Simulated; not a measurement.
# Charge state 0 of Tl_Al in AlN (P6_3mc), part 2 of 2

Wanted: the geometry of Tl_Al at charge 0 in AlN (P6_3mc), and the states that it brings. We take a cell of 72 host atoms with 1 Al taken out and 1 Tl put in.

Plane-wave PAW DFT, r2SCAN; relaxation and single points of a defect supercell.

So far: Starting point; Relaxing the atoms, r2SCAN.

**3. Single point on the relaxed structure**

Level of this step: plane-wave PAW DFT, r2SCAN; single point of a neutral defect supercell on the structure relaxed with r2SCAN; PAW set soft_1.

Defect states can disperse in a cell of this size, so the energy is taken again at a 2×2×2 shifted mesh, on the relaxed structure. This run also reports how far each state near the gap is spread.

The sampling is now a 2×2×2 shifted mesh.

File q0.point/input.yaml:

```yaml
crystal:
  checkpoint: "../q0.relax.run"
  host: checkpoint
basis:
  ecutwfc: 500
  xc_grid: 2
hamiltonian:
  xc: r2scan
  pseudopotentials: { kind: paw, paw: { folder: soft_1 } }
kpoints:
  mp_grid: { grid: [2, 2, 2], shift: [0.5, 0.5, 0.5] }
scf:
  occupations: { method: fermi_dirac, width: 0.01 }
  max_iter: 60
output:
  forces: true
  eigenvalues: true
  charged_corrections:
    epsilon: [4.49, 4.49, 4.72]
    static_epsilon: [8.15, 8.15, 9.65]
    defect_position: [0.444444, 0.555556, 0.499602]
  eigenstates: { localisation: true }
  populations: true
  band_densities: [{ bands: [v1, v1] }, { bands: [c1, c1] }]
  write_density: true
  write_potential: true
  volumetric_format: npy
checkpoint:
  read: "../q0.relax.run"
  write: "../q0.point.run"
  compress: false
  write_wavefunctions: false
  write_every: 100000
```

The run is started by

```sh
> dft run input.yaml --threads 4 --pin off --max-ram 15073MiB --backend cpu --events-out ev --progress --plain --runs-dir out
```

Numbers of over 12 decimals in the logs are rounded to 6 here.

The log of the run:

```text
[...]
crystal.checkpoint: the structure is that of <dir>, a `relax` run, at its step 5: its result, under r2scan at a charge of 0 e; 72 atoms read, 0 with a starting moment; crystal.structure_sha256 for this input is
[...]
Crystal: 72 atoms, lattice volume = 748.907 Å³
Basis set: ecut = 500 eV, 18913 PW (Γ), exchange–correlation on 144×144×150 points (8 copies of the dense FFT grid, shifted against one another)
Bands: 221, of which v1, the nominal top of the filled ones, is band 149 counted from 1 (148 counted from 0)
Symmetry: 1 space group operations
[...]
k-points: 4 of 8 (time reversal used)
[...]
SCF iter   6: F=-44339.329793 eV  HF=-44339.329793 eV  |F-HF|=8.16e-9  |Δ(HF+E_count)|=   3.38e-8  Δρ=3.41e-6  dr2=6.91e-8  dr2_τ=8.30e-9  ethr=3.36e-11  ⟨swp⟩=10.8  Hψ=6360  notcnv=0
SCF 1 converged in 6 iterations: F = -44339.329793 eV  dr2 = 6.91e-8
[...]
SCF converged after 6 iterations
Free energy (F): -44339.329793 eV
[...]
Internal energy: -44339.329793 eV  (E = F + TS)
E sigma→0 (E₀):  -44339.329793 eV
Fermi energy:    9.426853 eV
[...]
--- Forces (eV/Å), atoms counted from 1 ---
  atom   1  Al     0.02214937    -0.01863361    -0.02514883
  atom   2  Al    -0.05338771    -0.00151986    -0.03212614
  [... 6 atoms left out ...]
  atom   9  Al     0.02058438    -0.01515079    -0.00593697
  [... 1 atom left out ...]
  atom  11  N      0.02980981     0.10203419    -0.03158439
  [... 14 atoms left out ...]
  atom  26  Al    -0.01790385     0.02367968    -0.02606968
  [... 6 atoms left out ...]
  atom  33  Al     0.02456194    -0.01772763    -0.02049577
  atom  34  Tl     0.02180565    -0.01750486     0.00660529
  atom  35  N      0.06572815    -0.04199983     0.01111820
  atom  36  N     -0.04293140     0.02494264     0.02973121
  [... 3 atoms left out ...]
  atom  40  N     -0.04733548     0.03074803     0.05673712
  atom  41  Al     0.02586282    -0.01386540    -0.00463966
  [... 1 atom left out ...]
  atom  43  N     -0.07580958    -0.07265814    -0.02858357
  [... 29 atoms left out ...]
  max |Σ_I F_I| component: 7.84e-3 eV/Å
--- Band table (eV) ---
[...]
[... further k-points left out ...]
--- Löwdin populations: 72 sites ---
  site symbol       q [e]
     0     Al      1.8606
     1     Al      1.8611
  [... 6 atoms left out ...]
     8     Al      1.8559
  [... 1 atom left out ...]
    10      N      6.0003
  [... 14 atoms left out ...]
    25     Al      1.8613
  [... 6 atoms left out ...]
    32     Al      1.8561
    33     Tl     12.2182
    34      N      6.0021
    35      N      6.0598
  [... 3 atoms left out ...]
    39      N      5.9986
    40     Al      1.8558
  [... 1 atom left out ...]
    42      N      6.0002
  [... 29 atoms left out ...]
  spilling = 0.008116 (of n_electrons = 298.000000)
--- Band densities, each state counted as filled ---
  window                                       electrons  max residual (eV)  cut levels
  bands: [v1, v1]                               2.000000            8.1e-10           0
  bands: [c1, c1]                               2.000000             1.7e-4           0
```

The job ended after 80 s (4 threads of Arm Neoverse V2, shared host; peak memory 4.1 GiB).

The column dr2 measures how far the density is from self-consistency, as an energy; F and HF (Harris–Foulkes) agree once it is small.

Under r2SCAN at a 2×2×2 shifted mesh the largest force component on this structure is 0.10 eV/Å, so it isn't at rest in these settings.

States next to the filling edge at the first k-point, on the run's own zero (eigenstates.tsv). The participation number counts the atoms that a state is spread over, of 72; bands count from 0.

```
spin  band  energy (eV)  occupation  participation  largest share on  share
both   143        6.709        2.00           35.8               N36   0.08
both   144        6.767        2.00           33.0               N11   0.08
both   145        6.836        2.00           38.8               N60   0.04
both   146        6.936        2.00           36.8               N11   0.06
both   147        7.101        2.00           11.7               N35   0.20
both   148        7.174        2.00           14.2               N40   0.21
both   149       11.783        0.00            7.9              Tl34   0.26
both   150       13.118        0.00           65.9              Tl34   0.03
both   151       13.188        0.00           64.9              Al29   0.02
both   152       13.371        0.00           63.9              Tl34   0.03
both   153       13.409        0.00           63.3               Al5   0.02
```

Under r2SCAN at the first k-point of a 2×2×2 shifted mesh, the highest filled state is spread over 14 of 72 atoms, and the lowest empty one, 4.61 eV above it, is spread over 8 of 72 atoms.

Valence electrons by atom (Löwdin), nearest atoms first, with the excess over far atoms of the same element, which can also hold differences between inequivalent host sites (the log counts sites from 0):

```
atom  distance from the centre (Å)  electrons  excess
Tl34                          0.03     12.218       -
 N35                          2.12      6.002  -0.070
 N11                          2.14      6.000  -0.072
 N43                          2.15      6.000  -0.072
 N40                          2.20      5.999  -0.074
 N36                          3.07      6.060  -0.012
Al33                          3.13      1.856  -0.005
 Al9                          3.14      1.856  -0.005
```

Smooth density of the highest filled band in the ac plane at fractional y = 0.556, through the centre, with atoms of Al and N and Tl within 0.45 Å of it.

Ten steps, logarithmic in the rise over the least value, from '_' (0.00 Å⁻³) to '@' (0.25 Å⁻³), each cell a mean:
```
____________________________________________________
______________......__________..____________________
____________......____________....__________________
__________________..--==--::________________________
________________..--**####++::______________________
____..::..______..==##@@@@**--..____....::..________
____::--::________::++@@%%==..______..----..________
__..::::..______..--##@@@@**--..______..--::..______
__..::::..______..--++##**++--..______..--::..______
____....________..::--------::..________....________
____________........--++++==--..____________________
..________::::--::--++****++--........______________
::..______::====--::++**++--::::::::::..__________..
::..______..======--==++++--::::::::::..________..::
..________..::----::------::......::....__________..
____________..::..........__________________________
____..________________..____________________________
__::----..__________::----::________..::--::..______
..::====::..______..--++++--..______::==++--::______
__::====--..______..--====::..______::======::______
__::====::________..--==--::________..--==--::______
__..::::..__________..::::..__________..::::..______
____________________________________________________
____________________________________________________
```
Columns run along a (9.3 Å), rows up along c (10.0 Å). Atoms in or near the plane, at fractional coordinates: Al at (0.11, 0.50), N at (0.11, 0.19), Al at (0.11, 0.00), N at (0.11, 0.69), Tl at (0.44, 0.50), N at (0.44, 0.19), Al at (0.44, 0.00), N at (0.44, 0.72), Al at (0.78, 0.50), N at (0.78, 0.19), Al at (0.78, 0.00), N at (0.78, 0.69).

Smooth density of the lowest empty band in the ac plane at fractional y = 0.556, through the centre, with atoms of Al and N and Tl within 0.45 Å of it.

Values in Å⁻³, 13 rows by 16 columns, each cell a mean:
```
 0.00  0.00  0.00  0.00  0.00  0.00  0.00  0.00  0.00  0.00  0.00  0.00  0.00  0.00  0.00  0.00
 0.00  0.00  0.00  0.00  0.00  0.00  0.01  0.02  0.01  0.00  0.00  0.00  0.00  0.00  0.00  0.00
 0.00  0.00  0.00  0.00  0.00  0.01  0.04  0.07  0.02  0.00  0.00  0.00  0.00  0.00  0.00  0.00
 0.00  0.00  0.00  0.00  0.00  0.00  0.10  0.24  0.03  0.00  0.00  0.00  0.00  0.00  0.00  0.00
 0.00  0.00  0.01  0.00  0.00  0.01  0.06  0.14  0.02  0.00  0.00  0.00  0.01  0.00  0.00  0.00
 0.00  0.00  0.00  0.00  0.02  0.06  0.05  0.02  0.06  0.03  0.01  0.00  0.00  0.00  0.00  0.00
 0.00  0.00  0.00  0.00  0.00  0.04  0.01 -0.03  0.04  0.02  0.00  0.00  0.00  0.00  0.00  0.00
 0.00  0.00  0.00  0.00  0.00  0.01  0.06  0.07  0.03  0.00  0.00  0.00  0.00  0.00  0.00  0.00
 0.00  0.00  0.00  0.00  0.00  0.00  0.01  0.01  0.00  0.00  0.00  0.00  0.00  0.00  0.00  0.00
 0.00  0.00  0.00  0.00  0.00  0.00  0.00  0.00  0.00  0.00  0.00  0.00  0.00  0.00  0.00  0.00
 0.00  0.00  0.00  0.00  0.00  0.00  0.00  0.00  0.00  0.00  0.00  0.00  0.00  0.00  0.00  0.00
 0.00  0.00  0.00  0.00  0.00  0.00  0.00  0.00  0.00  0.00  0.00  0.00  0.00  0.00  0.00  0.00
 0.00  0.00  0.00  0.00  0.00  0.00  0.00  0.00  0.00  0.00  0.00  0.00  0.00  0.00  0.00  0.00
```
Columns run along a (9.3 Å), rows up along c (10.0 Å). Atoms in or near the plane, at fractional coordinates: Al at (0.11, 0.50), N at (0.11, 0.19), Al at (0.11, 0.00), N at (0.11, 0.69), Tl at (0.44, 0.50), N at (0.44, 0.19), Al at (0.44, 0.00), N at (0.44, 0.72), Al at (0.78, 0.50), N at (0.78, 0.19), Al at (0.78, 0.00), N at (0.78, 0.69).

Valence density in the ac plane at fractional y = 0.556, through the centre, with atoms of Al and N and Tl within 0.45 Å of it. It is the smooth field of the valence electrons, not physical close to the nuclei.

Ten steps, logarithmic in the rise over the least value, from '0' (0.1 e/Å³) to '9' (6.4 e/Å³), each cell a mean:
```
32002344431002344431013444
32112344432112344332123444
22111233321111233221112333
11111122212222122111111222
22332211234554211123332111
34665422347776421345654312
46887532357887422367876322
47887531246776422368886322
35776421134554211256764211
23454210135654210134543101
22222111357887421122222111
31001222469998532220002333
32002333468997533331013444
32112333346775433332123444
22111233223433223321112333
11111122111111112211111222
22332211122332211122322111
35665321235665321245654312
46887532357886422357876422
47887532357887422368886422
35776421246775311256775311
24554210124543210134543201
22222211122222211222222111
21001233321001333320002333
```
Columns run along a (9.3 Å), rows up along c (10.0 Å). Atoms in or near the plane, at fractional coordinates: Al at (0.11, 0.50), N at (0.11, 0.19), Al at (0.11, 0.00), N at (0.11, 0.69), Tl at (0.44, 0.50), N at (0.44, 0.19), Al at (0.44, 0.00), N at (0.44, 0.72), Al at (0.78, 0.50), N at (0.78, 0.19), Al at (0.78, 0.00), N at (0.78, 0.69).

From the caveats of place-levels on the r2SCAN run of this state at a 2×2×2 shifted mesh, each cut to its opening words:

- charge 0: its displacements don't fall off away from the defect: farther atoms stand 0.014 Å off the host's places

**4. What came out**

| Item | Value |
| --- | --- |
| charge | 0 |
| total moment | none, the run has no spin polarisation |
| energy gained in the first finished relaxation of this state as set up | 5.72 eV, from the randomly displaced start |
| largest displacement from the ideal sites | 0.30 Å |
| neighbours of Tl34 | N 2.14, N 2.15, N 2.15, N 2.17, N 3.09, Al 3.12, Al 3.12, Al 3.13, Al 3.13, Al 3.13, Al 3.14, Al 3.15, Al 3.15, Al 3.15 Å |
| move of Tl34 off its site | 0.03 Å |
| highest filled state at the first k-point | spread over 14 of 72 atoms |
| lowest empty state at the first k-point | 4.61 eV above it, spread over 8 of 72 atoms |

What this shows: At charge 0 the cell relaxes by 5.72 eV from its start (a figure that depends in part on that start) in its first finished relaxation; after the last one (r2SCAN) atoms stand up to 0.30 Å from the ideal sites; at the first k-point the highest filled state is spread over 14 of 72 atoms and the lowest empty one lies 4.61 eV above it. place-levels (r2SCAN) holds charge 0 at 0 μB (lowest) and 2 μB (3.60 eV over the lowest), and puts (+1/0) at -0.10 eV (with band filling) and (0/−1) at 4.21 eV (no change of the lowest state) above the valence top, with a gap of 4.88 eV. The energy fell by 5.717 eV from the randomly displaced start; against the sites as typed, N40 ends farthest off, by 0.30 Å. Keep in mind: r2SCAN makes the gap too small and tends to spread out bound carriers; spin–orbit coupling, which can matter with heavy atoms, is left out; force components of up to 0.10 eV/Å remain in a run at the final settings.

[Logs are printed without paths, hosts, clocks, repeated set-up lines and the standing remarks that a program may print on its own settings, such as how far it seeks lower states.]

[Hosts, paths, dates, database ids (printed as entryN), source tags and the programs' standing remarks are cut or masked in the printed files.]

[A defect's name tells the site on which it was built; relaxed atoms can leave that site.]

[For some hosts the program warned that the k-mesh of the response run may be too coarse for force constants and the static dielectric constant; such warnings are not shown here.]
